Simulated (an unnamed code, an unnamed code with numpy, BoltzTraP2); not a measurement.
# Strain and the band edges of ZnCdS2

Aim: how do the band edges of ZnCdS2 move and split under small strains? The cell was relaxed beforehand at this level; its volume lies 8.6 % under that of the starting entry.

Program: the unnamed code. Level of theory: DFT LDA, scalar-relativistic, plane waves, PAW. Results are calculated unless marked as measured.

This is a report of a sequence of runs, with most program output left out.

### 1. Starting point

It takes space group P3m1 (No. 156, trigonal). Conventional cell: a = 3.886 Å, b = 3.886 Å, c = 6.459 Å, α = 90.00°, β = 90.00°, γ = 120.00°. Nearest to Zn lie 4 S at 2.29 to 2.35 Å. Cd has 4 S at 2.45 to 2.48 Å nearest. Nearest to S lie 3 Zn at 2.35 Å and 1 Cd at 2.48 Å. S has 1 Zn at 2.29 Å and 3 Cd at 2.45 Å nearest. Farther neighbours and most contacts between anions are not listed.

### 2. Tighter thresholds

The runs that follow take small differences, which need a base closer to rest than an ordinary relaxation gives.

File input.yaml:

```yaml
crystal:
  lattice:
    - [3.8856697525, 0.0, 0.0]
    - [-1.9428348763, 3.3650887164, 0.0]
    - [0.0, 0.0, 6.458800889]
  atoms:
    - { symbol: Zn, position: [0.0, 0.0, 0.9991575297] }
    - { symbol: Cd, position: [0.3333333333, 0.6666666667, 0.5077092351] }
    - { symbol: S, position: [0.3333333333, 0.6666666667, 0.891733632] }
    - { symbol: S, position: [0.0, 0.0, 0.3533996031] }
kpoints:
  mp_grid: { grid: [9, 9, 4] }
hamiltonian:
  xc: lda
scf:
  occupations: { method: fixed }
output:
  forces: true
  stress: true
  eigenvalues: true
relax:
  adjacent_minimum: "off"
  f_tol: 0.001
  max_steps: 60
  cell: { stress_tol: 0.01 }
```

On the command line:

```
$ dft run input.yaml --threads 2 --pin off --max-ram 5120MiB --backend cpu --events-out ev --progress --plain --runs-dir out
```

Elapsed: 14 s, on 2 threads of Intel Xeon 6975P-C (Granite Rapids), shared host; peak memory 0.42 GiB.

Little changed from the start: no atom moved by 0.005 Å and no cell edge by 0.1 %.

This step gave:

```yaml
free_energy: -13105.9539 eV
pressure: 2.06e-4 GPa
energy_per_atom: -3276.4885 eV
volume_per_atom: 21.11 Å³
vbm_k: 0, 0, 0
cbm_k: 0, 0, 0
gap_on_the_ground_state_mesh: 1.298 eV
direct_gap_on_the_ground_state_mesh: 1.298 eV
```

### 3. Curvature at the band edges

The curvature is taken from levels at small steps around each extremum, in 13 directions and at two step lengths.

File input.yaml:

```yaml
crystal:
  lattice:
    - [3.8856990277, 0.0, 0.0]
    - [-1.9428495139, 3.3651140694, 0.0]
    - [0.0, 0.0, 6.4568597464]
  atoms:
    - { symbol: Zn, position: [0.0, 0.0, 0.9991034596] }
    - { symbol: Cd, position: [0.3333333333, 0.6666666667, 0.507696394] }
    - { symbol: S, position: [0.3333333333, 0.6666666667, 0.8917326509] }
    - { symbol: S, position: [0.0, 0.0, 0.3534674954] }
kpoints:
  mp_grid: { grid: [9, 9, 4] }
hamiltonian:
  xc: lda
scf:
  occupations: { method: gaussian, width: 0.01 }
  n_extra_bands: 10
output:
  eigenvalues: true
  eigenstates:
    kpoints:
      - [0.0, 0.0, 0.0]
      - [0.004947426, -0.002473713, 0.0]
      - [0.0, 0.004284596, 0.0]
      - [0.0, 0.0, 0.008221129]
      - [0.003498358, 0.001280488, 0.0]
      - [0.003498358, -0.004778846, 0.0]
      - [0.003498358, -0.001749179, 0.005813216]
      - [0.003498358, -0.001749179, -0.005813216]
      [... 98 more points cut here ...]
checkpoint:
  read: start.run
  write: ck
  compress: false
  write_wavefunctions: false
  write_every: 100000
```

Run time: 11 s. Hardware: 2 threads; peak memory 0.43 GiB.

Numbers from this step:

```
gap                             : 1.298 eV
least direct gap at the extrema : 1.298 eV
```

Principal masses from central differences at 0.008 and 0.03 1/Å; none where several bands meet, where no mass tensor could be fitted or where the gap at the point is too small for a parabola. Band extrema:

```
      band  point  k1  k2  k3  valleys in the zone  degeneracy  E - E_VBM (eV)  direct gap there (eV)  m1 (m_e)  m2 (m_e)  m3 (m_e)  DOS mass of one valley (m_e)  conductivity mass (m_e)  non-parabolicity (1/eV)
conduction      Γ   0   0   0                    1           1           1.298                  1.298     0.133     0.143     0.143                         0.139                    0.139                        -
   valence      Γ   0   0   0                    1           2               0                  1.298         -         -         -                             -                        -                        -
```

The refined gap is 1.298 eV, within a few meV of the value on the ground-state mesh.

### 4. Strained cell: uniform, +0.5 %

Uniform scaling of the cell gives the volume potentials and the stiffness against it.

The cell differs from the one that the last finished run ended in (a 3.886 → 3.905 Å, b 3.886 → 3.905 Å, c 6.457 → 6.489 Å).

File input.yaml:

```yaml
crystal:
  lattice:
    - [3.9051275228, 0.0, 0.0]
    - [-1.9525637614, 3.3819396398, 0.0]
    - [0.0, 0.0, 6.4891440451]
  atoms:
    - { symbol: Zn, position: [0.0, 0.0, 0.9991034596] }
    - { symbol: Cd, position: [0.3333333333, 0.6666666667, 0.507696394] }
    - { symbol: S, position: [0.3333333333, 0.6666666667, 0.8917326509] }
    - { symbol: S, position: [0.0, 0.0, 0.3534674954] }
kpoints:
  mp_grid: { grid: [6, 6, 4] }
hamiltonian:
  xc: lda
scf:
  occupations: { method: gaussian, width: 0.01 }
  n_extra_bands: 8
output:
  forces: true
  stress: true
  eigenvalues: true
  eigenstates: { kpoints: [[0.0, 0.0, 0.0], [0.0, 0.0, 0.0]] }
  write_potential: true
  volumetric_format: npy
relax:
  adjacent_minimum: "off"
  f_tol: 0.002
  max_steps: 30
```

Elapsed: 7.2 s, on 2 threads; peak memory 0.4 GiB; 14 s of CPU time.

Hardly anything moved in the relaxation; the energy changed by under 0.2 meV an atom.

From the run's Fermi level; bands 1 to 22 are filled. Levels at the listed points:

```
k1  k2  k3  band 20 (eV)  band 21 (eV)  band 22 (eV)  band 23 (eV)  band 24 (eV)  band 25 (eV)
 0   0   0       -0.9099        -0.628        -0.628         0.628         2.187         5.404
 0   0   0       -0.9099        -0.628        -0.628         0.628         2.187         5.404
```

The pressure is -1.07 GPa.

### 5. Strained cell: uniform, -0.5 %

The opposite sign, so that central differences cancel the even orders.

The cell differs from the one that the last finished run ended in (a 3.905 → 3.866 Å, b 3.905 → 3.866 Å, c 6.489 → 6.425 Å).

input.yaml, as its differences from that of step 4:

```diff
@@ -2,5 +2,5 @@
   lattice:
-    - [3.9051275228, 0.0, 0.0]
-    - [-1.9525637614, 3.3819396398, 0.0]
-    - [0.0, 0.0, 6.4891440451]
+    - [3.8662705325, 0.0, 0.0]
+    - [-1.9331352663, 3.3482884991, 0.0]
+    - [0.0, 0.0, 6.4245754477]
   atoms:
```

The job ended after 5.3 s (2 threads; peak memory 0.4 GiB; 9.9 s of CPU time).

No atom moved by 0.005 Å in the relaxation.

From the run's Fermi level; bands 1 to 22 are filled. Levels at the listed points:

```
k1  k2  k3  band 20 (eV)  band 21 (eV)  band 22 (eV)  band 23 (eV)  band 24 (eV)  band 25 (eV)
 0   0   0       -0.9688       -0.6692       -0.6692        0.6691         2.186         5.322
 0   0   0       -0.9688       -0.6692       -0.6692        0.6691         2.186         5.322
```

The pressure is 1.16 GPa.

### 6. Strained cell: along x, +0.5 %

A stretch along x gives the potentials and stresses for that axis.

The cell differs from the one that the last finished run ended in (a 3.866 → 3.905 Å, b 3.866 → 3.891 Å, c 6.425 → 6.457 Å).

input.yaml, as its differences from that of step 5:

```diff
@@ -2,5 +2,5 @@
   lattice:
-    - [3.8662705325, 0.0, 0.0]
-    - [-1.9331352663, 3.3482884991, 0.0]
-    - [0.0, 0.0, 6.4245754477]
+    - [3.9051275228, 0.0, 0.0]
+    - [-1.9525637614, 3.3651140694, 0.0]
+    - [0.0, 0.0, 6.4568597464]
   atoms:
```

Elapsed: 20 s, on 2 threads; peak memory 0.44 GiB.

The steps of the relaxation:

```
step  energy less that of the first step (eV)  largest force component (eV/Å)
   1                                   0.0000                          0.0427
   2                                  -0.0002                          0.0160
   3                                  -0.0002                          0.0155
   4                                  -0.0003                          0.0008
   5                                  -0.0003                          0.0008
```

Forces are held to the 2 operations that the run works with; a distortion that breaks them can't arise in this run.

The relaxed structure:

```
Zn Cd S
1.0
     3.90513    0.00000    0.00000
    -1.95256    3.36511    0.00000
     0.00000    0.00000    6.45686
Zn Cd S
1 1 2
Direct
  0.00007 0.00014 0.99905
  0.33343 0.66686 0.50725
  0.33394 0.66788 0.89187
  0.99923 0.99846 0.35383
```

From the run's Fermi level; bands 1 to 22 are filled. Levels at the listed points:

```
k1  k2  k3  band 20 (eV)  band 21 (eV)  band 22 (eV)  band 23 (eV)  band 24 (eV)  band 25 (eV)
 0   0   0       -0.9267       -0.6591       -0.6407        0.6407         2.166          5.34
 0   0   0       -0.9267       -0.6591       -0.6407        0.6407         2.166          5.34
```

### 7. Strained cell: along x, -0.5 %

The same strain reversed: the difference of the two runs gives the linear term.

The cell differs from the one that the last finished run ended in (a 3.905 → 3.866 Å, b 3.891 → 3.881 Å, γ 120.1 → 119.9°).

input.yaml, as its differences from that of step 6:

```diff
@@ -2,4 +2,4 @@
   lattice:
-    - [3.9051275228, 0.0, 0.0]
-    - [-1.9525637614, 3.3651140694, 0.0]
+    - [3.8662705325, 0.0, 0.0]
+    - [-1.9331352663, 3.3651140694, 0.0]
     - [0.0, 0.0, 6.4568597464]
```

Run time: 19 s. Hardware: 2 threads; peak memory 0.44 GiB.

Step by step:

```
step  energy less that of the first step (eV)  largest force component (eV/Å)
   1                                   0.0000                          0.0445
   2                                  -0.0002                          0.0168
   3                                  -0.0003                          0.0156
   4                                  -0.0003                          0.0004
   5                                  -0.0003                          0.0004
```

Forces are held to the 2 operations that the run works with; a distortion that breaks them can't arise in this run.

Final coordinates:

```cif
data_structure
_symmetry_space_group_name_H-M 'P 1'
_symmetry_Int_Tables_number 1
_cell_length_a 3.8663
_cell_length_b 3.8809
_cell_length_c 6.4569
_cell_angle_alpha 90.000
_cell_angle_beta 90.000
_cell_angle_gamma 119.876
_cell_volume 84.01
loop_
_atom_site_label
_atom_site_type_symbol
_atom_site_fract_x
_atom_site_fract_y
_atom_site_fract_z
_atom_site_occupancy
Zn1 Zn 0.99991 0.99982 0.99920 1
Cd2 Cd 0.33326 0.66651 0.50814 1
S3 S 0.33270 0.66540 0.89158 1
S4 S 0.00080 0.00160 0.35309 1
```

From the run's Fermi level; bands 1 to 22 are filled. Levels at the listed points:

```
k1  k2  k3  band 20 (eV)  band 21 (eV)  band 22 (eV)  band 23 (eV)  band 24 (eV)  band 25 (eV)
 0   0   0       -0.9612       -0.6658       -0.6469        0.6469         2.199         5.332
 0   0   0       -0.9612       -0.6658       -0.6469        0.6469         2.199         5.332
```

### 8. Strained cell: along z, +0.5 %

A stretch along z gives the potentials and stresses for that axis.

The cell differs from the one that the last finished run ended in (a 3.866 → 3.886 Å, c 6.457 → 6.489 Å; other edges change by under 0.2 %).

input.yaml, as its differences from that of step 7:

```diff
@@ -2,5 +2,5 @@
   lattice:
-    - [3.8662705325, 0.0, 0.0]
-    - [-1.9331352663, 3.3651140694, 0.0]
-    - [0.0, 0.0, 6.4568597464]
+    - [3.8856990277, 0.0, 0.0]
+    - [-1.9428495139, 3.3651140694, 0.0]
+    - [0.0, 0.0, 6.4891440451]
   atoms:
```

Run time: 12 s. Hardware: 2 threads; peak memory 0.4 GiB; 23 s of CPU time.

From the run's Fermi level; bands 1 to 22 are filled. Levels at the listed points:

```
k1  k2  k3  band 20 (eV)  band 21 (eV)  band 22 (eV)  band 23 (eV)  band 24 (eV)  band 25 (eV)
 0   0   0       -0.9444       -0.6342       -0.6342        0.6341         2.221         5.398
 0   0   0       -0.9444       -0.6342       -0.6342        0.6341         2.221         5.398
```

### 9. Strained cell: along z, -0.5 %

The cell differs from the one that the last finished run ended in (c 6.489 → 6.425 Å).

input.yaml, as its differences from that of step 8:

```diff
@@ -4,3 +4,3 @@
     - [-1.9428495139, 3.3651140694, 0.0]
-    - [0.0, 0.0, 6.4891440451]
+    - [0.0, 0.0, 6.4245754477]
   atoms:
```

Run time: 12 s. Hardware: 2 threads; peak memory 0.39 GiB.

From the run's Fermi level; bands 1 to 22 are filled. Levels at the listed points:

```
k1  k2  k3  band 20 (eV)  band 21 (eV)  band 22 (eV)  band 23 (eV)  band 24 (eV)  band 25 (eV)
 0   0   0       -0.9344       -0.6624       -0.6624        0.6624         2.153          5.33
 0   0   0       -0.9344       -0.6624       -0.6624        0.6624         2.153          5.33
```

### 10. Deformation potentials

Levels of different cells share no zero. Differences between bands need none; single edges are taken against the potential at the nuclei and a deep semicore band.

This step: DFT LDA, scalar-relativistic, plane waves, PAW (unnamed code with numpy post-processing).

This step gave:

```
conduction volume potential             : -5.368 eV, from the deepest semicore band
valence volume potential                : -2.627 eV, from the deepest semicore band
longitudinal constants                  : 104.6, 104.6, 139.2 GPa, along x, y and z of the run's Cartesian frame, ions relaxed
modulus for uniform scaling (Voigt)     : 74.5 GPa
bulk modulus                            : 73.6 GPa
volume deformation potential of the gap : -2.741 eV, dE_gap/dlnV
pressure coefficient of the gap         : 31.9 meV/GPa
```

Central differences at +-0.005; hydro per unit volume strain; mean over a degenerate set; potential at the nuclei: smooth potential under a Gaussian of 0.2 Å, mean over atoms; neither reference gives absolute potentials. Deformation, by row:

```
strain        band  point  kx (Å⁻¹)  ky (Å⁻¹)  kz (Å⁻¹)  dE/d(strain), from the electrostatic potential at the nuclei (eV)  the same from the deepest semicore band (eV)  lowest branch less the mean (eV)  highest branch less the mean (eV)
 hydro  conduction      Γ         0         0         0                                                             -5.872                                        -5.368                                 -                                  -
 hydro     valence      Γ         0         0         0                                                             -3.131                                        -2.627                                 0                                  0
    xx  conduction      Γ         0         0         0                                                             -5.282                                        -4.868                                 -                                  -
    xx     valence      Γ         0         0         0                                                             -4.019                                        -3.605                            -1.868                              1.868
    zz  conduction      Γ         0         0         0                                                             -7.027                                          -6.3                                 -                                  -
    zz     valence      Γ         0         0         0                                                             -1.381                                        -0.654                                 0                                  0
```

One per cent more volume, by uniform scaling, moves the gap of 1.30 eV by -27 meV.

### 11. Results

```
conduction volume potential             : -5.368 eV, from the deepest semicore band
valence volume potential                : -2.627 eV, from the deepest semicore band
longitudinal constants                  : 104.6, 104.6, 139.2 GPa, along x, y and z of the run's Cartesian frame, ions relaxed
modulus for uniform scaling (Voigt)     : 74.5 GPa
bulk modulus                            : 73.6 GPa
volume deformation potential of the gap : -2.741 eV, dE_gap/dlnV
pressure coefficient of the gap         : 31.9 meV/GPa
```

In words: The gap changes by -2.74 eV per unit of uniform volume strain, and by 32 meV per GPa of hydrostatic pressure. Uniform shrinking of the cell opens the gap. Pressure strains the axes unevenly, so the pressure coefficient follows from the strain along each axis and is not the volume potential over the bulk modulus. Differences between bands need no reference. Shifts of a single edge depend on the reference, and neither one used here is absolute. Spin–orbit coupling is left out, which can shift and split bands of the heavier elements. Below cubic symmetry pressure strains the axes unequally, so the pressure coefficient is built from the potentials along the axes and differs from −a/B.

[Launcher and loader lines and one remark on files are left out of these logs.]

[Logs are printed without paths, hosts, clocks, repeated set-up lines and the standing remarks that a program may print on its own settings, such as how far it seeks lower states.]

[Hosts, paths, dates, database ids (printed as entryN), source tags and the programs' standing remarks are cut or masked in the printed files.]
